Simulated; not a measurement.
Computed results, one entry a study.

```json
{"subject": "Ca (fcc): relaxation for a chemical potential", "lattice_ang": [[-0.0, 2.7275, 2.7275], [2.7275, -0.0, 2.7275], [2.7275, 2.7275, -0.0]], "atoms": [["Ca", 0.0, 0.0, 0.0]], "method": "plane-wave PAW DFT, PBEsol; relaxation of a reference phase for chemical potentials; PAW set soft_1", "program": "unnamed code", "settings": "cutoff 420 eV, 12×12×12 k-mesh, smearing width 0.05 eV, PAW set soft 1", "cost": "1 run, 3.6 s in all on 4 threads of Arm Neoverse N1, shared host (the runs of this entry)", "results": {"volume_per_atom_start_and_end": "43.63 and 40.58 Å³", "cell_vectors_at_the_end_lengths": "3.857, 3.857, 3.857 Å"}}
```

[Logs are printed without paths, hosts, clocks, repeated set-up lines and the standing remarks that a program may print on its own settings, such as how far it seeks lower states.]

[Hosts, paths, dates, database ids (printed as entryN), source tags and the programs' standing remarks are cut or masked in the printed files.]
